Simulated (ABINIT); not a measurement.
# SnS2 (P6_3mc): G0W0 with ABINIT, start to end, part 2 of 3

Wanted: ground state, empty states, screening and self-energy for SnS2 (P6_3mc).

ABINIT 10.8.3; PBEsol and many-body steps on it, plane waves. Known limits of the many-body steps: not at the basis limit; no spin-orbit coupling; coarse k mesh.

So far. Step 2 (Ground state): The gap is indirect, with the least direct gap 0.21 eV higher.

## (3) Bands along the symmetry lines

Level of this step: DFT, PBEsol, plane waves, norm-conserving pseudopotentials (ABINIT).

Levels along a band path, at the cheap level, show where the edges lie and whether the meshes to come will hold them.

The input, run.abi:

```
acell 3*1.0 Angstrom
rprim 
  3.675846880480 -0.000000000020 0.000000000000
  -1.837923440222 3.183376778928 0.000000000000
  0.000000000000 0.000000000000 12.338948620000
ntypat 2
znucl 50 16
natom 6
typat 1 1 2 2 2 2
xred 
  0.333333333333 0.666666666667 0.625000000000
  0.666666666667 0.333333333333 0.125000000000
  0.666666666667 0.333333333333 0.743404120000
  0.333333333333 0.666666666667 0.243404120000
  0.000000000000 0.000000000000 0.006587810000
  0.000000000000 0.000000000000 0.506587810000
pp_dirpath "pseudos"
pseudos "Sn.upf, S.upf"
ecut 38
iscf -2
irdden 1
kptopt 0
nkpt 39
kpt 
  0.00000000 0.00000000 0.00000000
  0.12500000 0.00000000 0.00000000
  0.25000000 0.00000000 0.00000000
  0.37500000 0.00000000 0.00000000
  0.50000000 0.00000000 0.00000000
  0.45833333 0.08333333 0.00000000
  0.41666666 0.16666666 0.00000000
  0.37500000 0.25000000 0.00000000
  0.33333333 0.33333333 0.00000000
  0.25000000 0.25000000 0.00000000
  0.16666666 0.16666666 0.00000000
  0.08333333 0.08333333 0.00000000
  0.00000000 0.00000000 0.00000000
  0.00000000 0.00000000 0.12500000
  0.00000000 0.00000000 0.25000000
  0.00000000 0.00000000 0.37500000
  0.00000000 0.00000000 0.50000000
  0.12500000 0.00000000 0.50000000
  0.25000000 0.00000000 0.50000000
  0.37500000 0.00000000 0.50000000
  0.50000000 0.00000000 0.50000000
  0.45833333 0.08333333 0.50000000
  0.41666666 0.16666666 0.50000000
  0.37500000 0.25000000 0.50000000
  0.33333333 0.33333333 0.50000000
  0.25000000 0.25000000 0.50000000
  0.16666666 0.16666666 0.50000000
  0.08333333 0.08333333 0.50000000
  0.00000000 0.00000000 0.50000000
  0.50000000 0.00000000 0.50000000
  0.50000000 0.00000000 0.37500000
  0.50000000 0.00000000 0.25000000
  0.50000000 0.00000000 0.12500000
  0.50000000 0.00000000 0.00000000
  0.33333333 0.33333333 0.50000000
  0.33333333 0.33333333 0.37500000
  0.33333333 0.33333333 0.25000000
  0.33333333 0.33333333 0.12500000
  0.33333333 0.33333333 0.00000000
istwfk *1
nband 46
nbdbuf 7
tolwfr 1e-07
nstep 50
prtwf 0
prtvol 0
indata_prefix "in"
outdata_prefix "out"
tmpdata_prefix "tmp"
```

Command:

```sh
$ OMP_NUM_THREADS=1 mpirun -n 4 abinit run.abi > log
```

Numbers of over 12 decimals in the logs are rounded to 6 here.

The program printed:

```text
.Version 10.8.3 of ABINIT. v10.8.2 released Aug 2026.

 Symmetries : space group P6_3 m c (#186); Bravais hP (primitive hexag.)
[... echo of the input left out ...]
== DATASET  1 ==================================================================
-   mpi_nproc: 4, omp_nthreads: 1 (-1 if OMP is not activated)

--- !DatasetInfo
iteration_state: {dtset: 1, }
dimensions: {natom: 6, nkpt: 39, mband: 46, nsppol: 1, nspinor: 1, nspden: 1, mpw: 11033, }
cutoff_energies: {ecut:  38.0, pawecutdg:  -1.0, }
electrons: {nelect:   6.80000000E+01, charge:   0.00000000E+00, occopt:   1.00000000E+00, tsmear:   1.00000000E-02, }

 Real(R)+Recip(G) space primitive vectors, cartesian coordinates (Bohr,Bohr^-1):
 R(1)=  6.9463439  0.0000000  0.0000000  G(1)=  0.1439606  0.0831157  0.0000000
 R(2)= -3.4731719  6.0157103  0.0000000  G(2)=  0.0000000  0.1662314  0.0000000
 R(3)=  0.0000000  0.0000000 23.3172336  G(3)=  0.0000000  0.0000000  0.0428867
 Unit cell volume ucvol=  9.7436172E+02 bohr^3
 Angles (23,13,12)=  9.00000000E+01  9.00000000E+01  1.20000000E+02 degrees

 getcut: wavevector=  0.0000  0.0000  0.0000  ngfft=  40  40 135
         ecut(hartree)=     38.000   => boxcut(ratio)=   2.07096

--- Pseudopotential description ------------------------------------------------
- Sn Generated using ONCVPSP code by D. R. Hamann
- 50.00000  22.00000  180301                  znucl, zion, pspdat
12 -116133 2 -1 1628                          pspcod,pspxc,lmax,lloc,mmax
     nproj     2     2     2
  pspatm : epsatm=   27.40034533
         --- l  ekb(1:nproj) -->
             0    9.713037   -0.634809
             1    4.010174   -0.276233
             2   -2.400688   -0.611864
 pspatm: atomic psp has been read  and splines computed

- S Generated using ONCVPSP code by D. R. Hamann
- 16.00000   6.00000  180301                  znucl, zion, pspdat
12 -116133 2 -1 1146                          pspcod,pspxc,lmax,lloc,mmax
     nproj     2     2     2
  pspatm : epsatm=    8.71840686
         --- l  ekb(1:nproj) -->
[...]
pspatm: atomic psp has been read  and splines computed

--------------------------------------------------------------------------------

================================================================================
 prteigrs : about to open file out_EIG
 Non-SCF case, kpt    1 (  0.00000  0.00000  0.00000), residuals and eigenvalues=
  3.92E-08  3.76E-08  3.65E-08  7.62E-08  3.56E-08  4.72E-08  4.42E-08  9.13E-09
  3.88E-08  4.65E-08  3.54E-08  4.43E-08  4.56E-08  5.29E-08  4.49E-08  9.12E-08
  2.18E-08  2.76E-08  7.72E-08  2.47E-08  2.27E-08  2.10E-08  8.01E-08  3.51E-08
[...]
9.86E-08  5.99E-08  2.19E-04  9.12E-05  5.42E-05  1.63E-04
 -4.5847E+00 -4.5847E+00 -2.9610E+00 -2.9610E+00 -2.9610E+00 -2.9610E+00
 -2.9610E+00 -2.9610E+00 -6.2017E-01 -6.2017E-01 -6.2016E-01 -6.2016E-01
[...]
4.0166E-01  4.1396E-01  4.6294E-01  4.6838E-01
[...]
Non-SCF case, kpt   38 (  0.33333  0.33333  0.12500), residuals and eigenvalues=
[...]
Non-SCF case, kpt   39 (  0.33333  0.33333  0.00000), residuals and eigenvalues=
[...]
--- !ResultsGS
iteration_state: {dtset: 1, }
comment   : Summary of ground state results
lattice_vectors:
- [  6.9463439,  -0.0000000,   0.0000000, ]
- [ -3.4731719,   6.0157103,   0.0000000, ]
- [  0.0000000,   0.0000000,  23.3172336, ]
lattice_lengths: [   6.94634,    6.94634,   23.31723, ]
lattice_angles: [ 90.000,  90.000, 120.000, ] # degrees, (23, 13, 12)
lattice_volume:   9.7436172E+02
convergence: {deltae:  0.000E+00, res2:  0.000E+00, residm:  9.999E-08, diffor:  0.000E+00, }
etotal    :  -4.86999109E+02
entropy   :   0.00000000E+00
fermie    :   1.42471324E-01
cartesian_stress_tensor: null
pressure_GPa: null
xred      :
- [  3.3333E-01,   6.6667E-01,   6.2500E-01, Sn]
- [  6.6667E-01,   3.3333E-01,   1.2500E-01, Sn]
- [  6.6667E-01,   3.3333E-01,   7.4340E-01,  S]
- [  3.3333E-01,   6.6667E-01,   2.4340E-01,  S]
- [  1.8504E-17,   1.1102E-16,   6.5878E-03,  S]
- [  1.8504E-17,   1.1102E-16,   5.0659E-01,  S]
cartesian_forces: null
force_length_stats: {min: null, max: null, mean: null, }

 Integrated electronic density in atomic spheres:
 ------------------------------------------------
 Atom  Sphere_radius  Integrated_density
[...]
================================================================================

 ----iterations are completed or convergence reached----

 Mean square residual over all n,k,spin=   50.682E-09; max=  99.989E-09
 reduced coordinates (array xred) for    6 atoms
[...]
0.000000000000      0.000000000000      0.006587810000
       0.000000000000      0.000000000000      0.506587810000

 cartesian coordinates (angstrom) at end:
[...]
5     -0.000000     0.000000     0.081287
    6     -0.000000     0.000000     6.250761
 length scales=  1.889726125908  1.889726125908  1.889726125908 bohr
              =  1.000000000000  1.000000000000  1.000000000000 angstroms
 prteigrs : about to open file out_EIG
 Eigenvalues (hartree) for nkpt=  39  k points:
 kpt#   1, nband= 46, wtk=  1.00000, kpt=  0.0000  0.0000  0.0000 (reduced coord)
[...]
kpt#   2, nband= 46, wtk=  1.00000, kpt=  0.1250  0.0000  0.0000 (reduced coord)
[...]
kpt#   3, nband= 46, wtk=  1.00000, kpt=  0.2500  0.0000  0.0000 (reduced coord)
[...]
kpt#  38, nband= 46, wtk=  1.00000, kpt=  0.3333  0.3333  0.1250 (reduced coord)
[...]
0.41917    0.41918    0.44487    0.44490    0.46834    0.48711
 kpt#  39, nband= 46, wtk=  1.00000, kpt=  0.3333  0.3333  0.0000 (reduced coord)
[...]
0.00264    0.00690    0.00690    0.01415    0.02578    0.02578    0.10499    0.11658
   0.11658    0.13073    0.24150    0.24150    0.34712    0.36250    0.36250    0.39596
   0.41952    0.41952    0.44369    0.44372    0.46686    0.48827

== END DATASET(S) ==============================================================
================================================================================

 -outvars: echo values of variables after computation  --------
            nband          46
             nkpt          39
          spgroup         186
 [... the other variables as echoed above ...]

 Calculation completed.
```

Wall time 94 s (4 MPI ranks of Arm Neoverse V1, shared host); peak memory 0.63 GiB; 6.3 min of CPU time.

Numbers from this step:

```
gap                        : 1.332 eV
k of the valence top       : 0.1667, 0.1667, 0
k of the conduction bottom : 0.5, 0, 0
least direct gap           : 1.545 eV
```

The gap is 1.332 eV, as in the run before at this level.

The electronic bands at the labelled points (eV, zero at the top of the highest filled band):

| point | band 31 | band 32 | band 33 | band 34 | band 35 | band 36 | band 37 | band 38 |
| --- | --- | --- | --- | --- | --- | --- | --- | --- |
| Γ | -0.22 | -0.14 | -0.14 | -0.04 | 1.91 | 2.89 | 3.59 | 3.67 |
| halfway | -1.07 | -0.21 | -0.08 | -0.05 | 2.38 | 2.61 | 4.60 | 5.09 |
| M | -0.71 | -0.41 | -0.29 | -0.21 | 1.33 | 1.62 | 4.50 | 4.78 |
| halfway | -0.92 | -0.81 | -0.40 | -0.34 | 2.21 | 2.37 | 5.50 | 5.71 |
| K | -1.02 | -0.70 | -0.70 | -0.32 | 2.69 | 2.69 | 5.57 | 5.99 |
| halfway | -0.97 | -0.69 | -0.64 | 0.00 | 2.72 | 2.92 | 5.38 | 5.55 |
| Γ | -0.22 | -0.14 | -0.14 | -0.04 | 1.91 | 2.89 | 3.59 | 3.67 |
| halfway | -0.20 | -0.20 | -0.15 | -0.15 | 2.12 | 2.79 | 3.60 | 3.66 |
| A | -0.18 | -0.18 | -0.18 | -0.18 | 2.49 | 2.49 | 3.63 | 3.63 |
| halfway | -0.47 | -0.47 | -0.13 | -0.13 | 2.49 | 2.49 | 4.85 | 4.85 |
| L | -0.59 | -0.59 | -0.31 | -0.31 | 1.55 | 1.55 | 4.60 | 4.60 |
| halfway | -0.83 | -0.83 | -0.44 | -0.44 | 2.31 | 2.31 | 5.61 | 5.61 |
| H | -0.67 | -0.67 | -0.67 | -0.67 | 2.63 | 2.63 | 6.11 | 6.11 |
| halfway | -0.96 | -0.96 | -0.18 | -0.18 | 2.82 | 2.82 | 5.36 | 5.36 |
| A | -0.18 | -0.18 | -0.18 | -0.18 | 2.49 | 2.49 | 3.63 | 3.63 |
| jump to L | -0.59 | -0.59 | -0.31 | -0.31 | 1.55 | 1.55 | 4.60 | 4.60 |
| halfway | -0.69 | -0.39 | -0.38 | -0.24 | 1.41 | 1.62 | 4.52 | 4.71 |
| M | -0.71 | -0.41 | -0.29 | -0.21 | 1.33 | 1.62 | 4.50 | 4.78 |
| jump to H | -0.67 | -0.67 | -0.67 | -0.67 | 2.63 | 2.63 | 6.11 | 6.11 |
| halfway | -0.92 | -0.69 | -0.69 | -0.42 | 2.66 | 2.66 | 5.74 | 6.05 |
| K | -1.02 | -0.70 | -0.70 | -0.32 | 2.69 | 2.69 | 5.57 | 5.99 |

## (4) Empty states on the mesh, 3×3×1 mesh, 679 bands

The sums over transitions need many empty states on a uniform mesh; this step solves for them.

The input, run.abi:

```
acell 3*1.0 Angstrom
rprim 
  3.675846880480 -0.000000000020 0.000000000000
  -1.837923440222 3.183376778928 0.000000000000
  0.000000000000 0.000000000000 12.338948620000
ntypat 2
znucl 50 16
natom 6
typat 1 1 2 2 2 2
xred 
  0.333333333333 0.666666666667 0.625000000000
  0.666666666667 0.333333333333 0.125000000000
  0.666666666667 0.333333333333 0.743404120000
  0.333333333333 0.666666666667 0.243404120000
  0.000000000000 0.000000000000 0.006587810000
  0.000000000000 0.000000000000 0.506587810000
pp_dirpath "pseudos"
pseudos "Sn.upf, S.upf"
ecut 38
ngkpt 3 3 1
nshiftk 1
shiftk 0 0 0
kptopt 1
chksymbreak 0
iscf -2
irdden 1
istwfk *1
nband 679
nbdbuf 60
tolwfr 1e-09
nstep 60
prtvol 0
indata_prefix "in"
outdata_prefix "out"
tmpdata_prefix "tmp"
```

Command:

```sh
$ OMP_NUM_THREADS=1 mpirun -n 3 abinit run.abi > log
```

The program printed:

```text
.Version 10.8.3 of ABINIT. v10.8.2 released Aug 2026.

 Symmetries : space group P6_3 m c (#186); Bravais hP (primitive hexag.)
[... echo of the input left out ...]
== DATASET  1 ==================================================================
-   mpi_nproc: 3, omp_nthreads: 1 (-1 if OMP is not activated)

--- !DatasetInfo
iteration_state: {dtset: 1, }
dimensions: {natom: 6, nkpt: 3, mband: 679, nsppol: 1, nspinor: 1, nspden: 1, mpw: 11033, }
cutoff_energies: {ecut:  38.0, pawecutdg:  -1.0, }
electrons: {nelect:   6.80000000E+01, charge:   0.00000000E+00, occopt:   1.00000000E+00, tsmear:   1.00000000E-02, }

 Real(R)+Recip(G) space primitive vectors, cartesian coordinates (Bohr,Bohr^-1):
 R(1)=  6.9463439  0.0000000  0.0000000  G(1)=  0.1439606  0.0831157  0.0000000
 R(2)= -3.4731719  6.0157103  0.0000000  G(2)=  0.0000000  0.1662314  0.0000000
 R(3)=  0.0000000  0.0000000 23.3172336  G(3)=  0.0000000  0.0000000  0.0428867
 Unit cell volume ucvol=  9.7436172E+02 bohr^3
 Angles (23,13,12)=  9.00000000E+01  9.00000000E+01  1.20000000E+02 degrees

 getcut: wavevector=  0.0000  0.0000  0.0000  ngfft=  40  40 135
         ecut(hartree)=     38.000   => boxcut(ratio)=   2.07096

--- Pseudopotential description ------------------------------------------------
- Sn Generated using ONCVPSP code by D. R. Hamann
- 50.00000  22.00000  180301                  znucl, zion, pspdat
12 -116133 2 -1 1628                          pspcod,pspxc,lmax,lloc,mmax
     nproj     2     2     2
  pspatm : epsatm=   27.40034533
         --- l  ekb(1:nproj) -->
             0    9.713037   -0.634809
             1    4.010174   -0.276233
             2   -2.400688   -0.611864
 pspatm: atomic psp has been read  and splines computed

- S Generated using ONCVPSP code by D. R. Hamann
- 16.00000   6.00000  180301                  znucl, zion, pspdat
12 -116133 2 -1 1146                          pspcod,pspxc,lmax,lloc,mmax
     nproj     2     2     2
  pspatm : epsatm=    8.71840686
         --- l  ekb(1:nproj) -->
[...]
pspatm: atomic psp has been read  and splines computed

--------------------------------------------------------------------------------

================================================================================
 prteigrs : about to open file out_EIG
 Non-SCF case, kpt    1 (  0.00000  0.00000  0.00000), residuals and eigenvalues=
  3.24E-10  4.64E-10  1.21E-10  9.15E-10  8.10E-11  1.07E-10  1.19E-10  1.27E-10
  1.63E-10  2.76E-10  1.63E-10  2.25E-10  2.04E-10  1.96E-10  2.74E-10  2.66E-10
  1.91E-10  1.97E-10  3.24E-11  3.24E-11  3.15E-11  3.46E-11  3.76E-11  4.18E-11
[...]
5.48E-04  2.71E-04  7.79E-04  5.27E-04  1.14E-03  1.97E-03  2.06E-03
 -4.5847E+00 -4.5847E+00 -2.9610E+00 -2.9610E+00 -2.9610E+00 -2.9610E+00
 -2.9610E+00 -2.9610E+00 -6.2017E-01 -6.2017E-01 -6.2016E-01 -6.2016E-01
 -6.1874E-01 -6.1868E-01 -6.1771E-01 -6.1771E-01 -6.1768E-01 -6.1768E-01
[...]
5.4949E+00  5.5040E+00  5.5043E+00  5.5073E+00  5.5099E+00  5.5149E+00
  5.5152E+00  5.5288E+00  5.5303E+00  5.5402E+00  5.5486E+00  5.5566E+00
  5.5706E+00
 prteigrs : prtvol=0 or 1, do not print more k-points.

--- !ResultsGS
iteration_state: {dtset: 1, }
comment   : Summary of ground state results
lattice_vectors:
- [  6.9463439,  -0.0000000,   0.0000000, ]
- [ -3.4731719,   6.0157103,   0.0000000, ]
- [  0.0000000,   0.0000000,  23.3172336, ]
lattice_lengths: [   6.94634,    6.94634,   23.31723, ]
lattice_angles: [ 90.000,  90.000, 120.000, ] # degrees, (23, 13, 12)
lattice_volume:   9.7436172E+02
convergence: {deltae:  0.000E+00, res2:  0.000E+00, residm:  9.939E-10, diffor:  0.000E+00, }
etotal    :  -4.86999109E+02
entropy   :   0.00000000E+00
fermie    :   1.42471324E-01
cartesian_stress_tensor: null
pressure_GPa: null
xred      :
- [  3.3333E-01,   6.6667E-01,   6.2500E-01, Sn]
- [  6.6667E-01,   3.3333E-01,   1.2500E-01, Sn]
- [  6.6667E-01,   3.3333E-01,   7.4340E-01,  S]
- [  3.3333E-01,   6.6667E-01,   2.4340E-01,  S]
- [  1.8504E-17,   1.1102E-16,   6.5878E-03,  S]
- [  1.8504E-17,   1.1102E-16,   5.0659E-01,  S]
cartesian_forces: null
force_length_stats: {min: null, max: null, mean: null, }

 Integrated electronic density in atomic spheres:
 ------------------------------------------------
 Atom  Sphere_radius  Integrated_density
[...]
================================================================================

 ----iterations are completed or convergence reached----

 Mean square residual over all n,k,spin=   24.020E-11; max=  99.390E-11
 reduced coordinates (array xred) for    6 atoms
[...]
0.000000000000      0.000000000000      0.006587810000
       0.000000000000      0.000000000000      0.506587810000

 cartesian coordinates (angstrom) at end:
    1      1.2e-11     2.122251     7.711843
    2      1.837923     1.061126     1.542369
    3      1.837923     1.061126     9.172825
    4      1.2e-11     2.122251     3.003351
    5     -0.000000     0.000000     0.081287
    6     -0.000000     0.000000     6.250761
 length scales=  1.889726125908  1.889726125908  1.889726125908 bohr
              =  1.000000000000  1.000000000000  1.000000000000 angstroms
 prteigrs : about to open file out_EIG
 Eigenvalues (hartree) for nkpt=   3  k points:
 kpt#   1, nband=679, wtk=  0.11111, kpt=  0.0000  0.0000  0.0000 (reduced coord)
[...]
5.43509    5.45788    5.45885    5.45918    5.45920    5.46584    5.48171    5.48182
   5.49299    5.49473    5.49485    5.50397    5.50426    5.50730    5.50992    5.51491
   5.51518    5.52882    5.53027    5.54022    5.54860    5.55655    5.57059
 prteigrs : prtvol=0 or 1, do not print more k-points.

== END DATASET(S) ==============================================================
================================================================================

 -outvars: echo values of variables after computation  --------
            nband         679
             nkpt           3
          spgroup         186
 [... the other variables as echoed above ...]

 Calculation completed.
```

Elapsed: 14 min, on 3 MPI ranks; peak memory 0.84 GiB; 42 min of CPU time.

This step gave:

```yaml
gap: 1.901 eV
k_of_the_valence_top: 0, 0, 0
k_of_the_conduction_bottom: 0.3333, 0, 0
least_direct_gap: 1.958 eV
k_points_computed: 3
lowest_point_of_the_top_converged_band_above_the_valence_top: 136.6012 eV
```

On this mesh the gap is 1.901 eV. The earlier step found 1.332 eV, so this mesh misses an edge.

## (5) Screening, 3×3×1 mesh, 619 bands, screening to 201.4 eV

The RPA dielectric matrix is built and inverted for each q.

This step: RPA screening on PBEsol, plane waves, norm-conserving pseudopotentials.

run.abi, as its differences from that of step 4:

```diff
@@ -24,10 +24,11 @@
 chksymbreak 0
-iscf -2
-irdden 1
 istwfk *1
-nband 679
-nbdbuf 60
-tolwfr 1e-09
-nstep 60
-prtvol 0
+occopt 1
+irdwfk 1
+optdriver 3
+nband 619
+ecuteps 7.4
+inclvkb 2
+awtr 1
+symchi 1
 indata_prefix "in"
```

Command:

```sh
$ OMP_NUM_THREADS=1 mpirun -n 4 abinit run.abi > log
```

The program printed:

```text
.Version 10.8.3 of ABINIT. v10.8.2 released Aug 2026.

 Symmetries : space group P6_3 m c (#186); Bravais hP (primitive hexag.)
[... echo of the input left out ...]
== DATASET  1 ==================================================================
-   mpi_nproc: 4, omp_nthreads: 1 (-1 if OMP is not activated)

--- !DatasetInfo
iteration_state: {dtset: 1, }
dimensions: {natom: 6, nkpt: 3, mband: 619, nsppol: 1, nspinor: 1, nspden: 1, mpw: 11033, }
cutoff_energies: {ecut:  38.0, pawecutdg:  -1.0, }
electrons: {nelect:   6.80000000E+01, charge:   0.00000000E+00, occopt:   1.00000000E+00, tsmear:   1.00000000E-02, }

 SCREENING: Calculation of the susceptibility and dielectric matrices

 Based on a program developped by R.W. Godby, V. Olevano, G. Onida, and L. Reining.
 Incorporated in ABINIT by V. Olevano, G.-M. Rignanese, and M. Torrent.
.Using double precision arithmetic ; gwpc =  8

[... cell and pseudopotentials left out ...]
--------------------------------------------------------------------------------

 ==== K-mesh for the wavefunctions ====
 Number of points in the irreducible wedge :     3
[... list of points left out ...]
 Together with 12 symmetry operations and time-reversal symmetry
 yields     9 points in the full Brillouin Zone.

 ==== Q-mesh for the screening function ====
 Number of points in the irreducible wedge :     3
[... list of points left out ...]
 Together with 12 symmetry operations and time-reversal symmetry
 yields     9 points in the full Brillouin Zone.

 setmesh: FFT mesh size selected  =    24x   24x   96
          total number of points  =        55296

 vcoul_init : cutoff-mode = AUXILIARY_FUNCTION
 q-points for optical limit:   1
     1)      0.000010    0.000020    0.000030

- screening: taking advantage of time-reversal symmetry
- Maximum band index for partially occupied states nbvw = 34
- Remaining bands to be divided among processors   nbcw = 585
- Number of bands treated by each node ~146

 Number of electrons calculated from density =   68.0000; Expected =   68.0000
 average of density, n =  0.069789
 r_s =    1.5067
 omega_plasma =   25.4830 [eV]

 calculating chi0 at frequencies [eV] :
  1    0.000000E+00    0.000000E+00
  2    0.000000E+00    2.548296E+01

--------------------------------------------------------------------------------
  q-point number  1        q = ( 0.000000, 0.000000, 0.000000) [r.l.u.]
--------------------------------------------------------------------------------
[... chi0 elements left out ...]
 For q-point:  0.000010 0.000020 0.000030
  dielectric constant =  12.3554
  dielectric constant without local fields =  13.9463

  Average fulfillment of the sum rule on Im[epsilon] for q-point    1 :     87.24  [%]
[... wings left out ...]
  q-point number  2        q = ( 0.333333, 0.000000, 0.000000) [r.l.u.]
--------------------------------------------------------------------------------
[... chi0 elements left out ...]
  Average fulfillment of the sum rule on Im[epsilon] for q-point    2 :     86.38  [%]

 [... 1 further q-points ...]
```

It took 6.1 min on 4 MPI ranks; peak memory 2.9 GiB; 24 min of CPU time.

Numbers from this step:

```yaml
eps_infinity_with_local_fields_on_this_mesh_along_the_program_s_q_direction: 12.36
the_same_without_local_fields: 13.95
plasma_frequency: 25.48 eV
plane_waves_in_the_screening_matrix: 923
```

Local fields lower ε∞ by 11 %. On a Γ-centred mesh this coarse the value itself is usually too large, while a short band sum pulls it down.

(Part 2 of 3 ends here.)

[Paths, hosts, dates, memory and timing lines, banners, echoed tables and standing remarks are left out of the program output.]

[Logs are printed without paths, hosts, clocks, repeated set-up lines and the standing remarks that a program may print on its own settings, such as how far it seeks lower states.]

[Runs of the session that timed out or met a known fault of the program may be left out.]

[Hosts, paths, dates, database ids (printed as entryN), source tags and the programs' standing remarks are cut or masked in the printed files.]

[G0W0 gaps are taken among the corrected bands and points alone; a level outside them can change the order at an edge.]

[Where the unnamed code stands beside ABINIT at settings called matched, ABINIT's density can come from a denser mesh and the files from another edition; pairs whose starting gaps differed by over 0.03 eV were left out, so agreement reads better than it is.]
